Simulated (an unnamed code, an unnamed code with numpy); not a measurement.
# Germanium: strain of the first free axis against imposed strain, fitted and tested on a withheld row

System: Germanium, 2 Ge in the cell. From the study “Germanium under biaxial strain, [001] free”.

Method: DFT r2SCAN, spin-orbit coupling, plane waves, PAW; PAW set soft_1 (unnamed code). Settings shared by all rows: cutoff 500 eV, 8×8×8 k-mesh. Under tension the gap changes by -184 meV for each per cent of tension (line through 3 points, worst residual 2 meV). Semilocal functionals usually give gaps that are too small, and light masses that are too light along with them.

In-plane strain imposed, axis [001] free; members whose band edges left the searched points are left out, since their least gap was not located; members whose band-edge run was cut off are left out.

Computed values, one withheld:

```csv
imposed strain,strain of the first free axis
-0.02,0.01381
-0.015,0.01024
-0.01,0.00682
-0.005,0.00341
0,0.00000
0.005,-0.00341
0.01,-0.00682
0.015,?
```

**Question.** Choose a law, fit it, and give the withheld strain of the first free axis (imposed strain = 0.015).

**Law.** Within linear elasticity a free axis answers in proportion to the imposed strain x; a constant takes up the residual stress of the start and a quadratic term the anharmonic part. In symbols, η = c0 + c1 x + c2 x².

**Fit.** Least squares on 7 rows gives c0 = -2.3571e-5, c1 = -0.681738 and c2 = 0.404762.

```csv
imposed strain,computed,fit,computed − fit
-0.02,0.01381,0.013773,0.000037
-0.015,0.01024,0.010294,-0.000054
-0.01,0.00682,0.006834,-0.000014
-0.005,0.00341,0.003395,0.000015
0,0.00000,-0.000024,0.000024
0.005,-0.00341,-0.003422,0.000012
0.01,-0.00682,-0.006800,-0.000020
```

The ratio is c1 = -0.682, which is −2C12/C11.

**Prediction.** At imposed strain = 0.015 the law predicts -0.010159. The computed value is -0.01024, 0.000081 below the prediction (0.8 % of it). The row lies beyond the fitted rows, so this is an extrapolation. The miss is 2.8 times the rms residual of the fit, 0.000029.

Wall times in the study that this comes from, which may hold more runs than are used here (unnamed code, r2SCAN, spin-orbit, Ge, 2 atoms, cutoff 500 eV), all on 4 threads of Intel Xeon at 2.50GHz (Skylake/Cascade Lake), shared host:

| run | k-mesh | dense mesh | runs | wall time |
| --- | --- | --- | --- | --- |
| SCF | 6×6×6 | – | 1 | 13 s |
| cell relaxation | 8×8×8 | – | 2 | 42 to 67 s each |
| SCF | 8×8×8 | – | 12 | 24 to 32 s each |
| SCF, dense-mesh levels and bands, from a saved state | 8×8×8 | 12×12×12 | 9 | 45 to 82 s each |
| SCF and states at listed k-points, from a saved state | 8×8×8 | – | 18 | 18 to 92 s each |

Each time is that of one step. Some steps read the files of earlier runs, which need not all be listed here.

[Launcher and loader lines and one remark on files are left out of these logs.]

[Logs are printed without paths, hosts, clocks, repeated set-up lines and the standing remarks that a program may print on its own settings, such as how far it seeks lower states.]

[Hosts, paths, dates, database ids (printed as entryN), source tags and the programs' standing remarks are cut or masked in the printed files.]
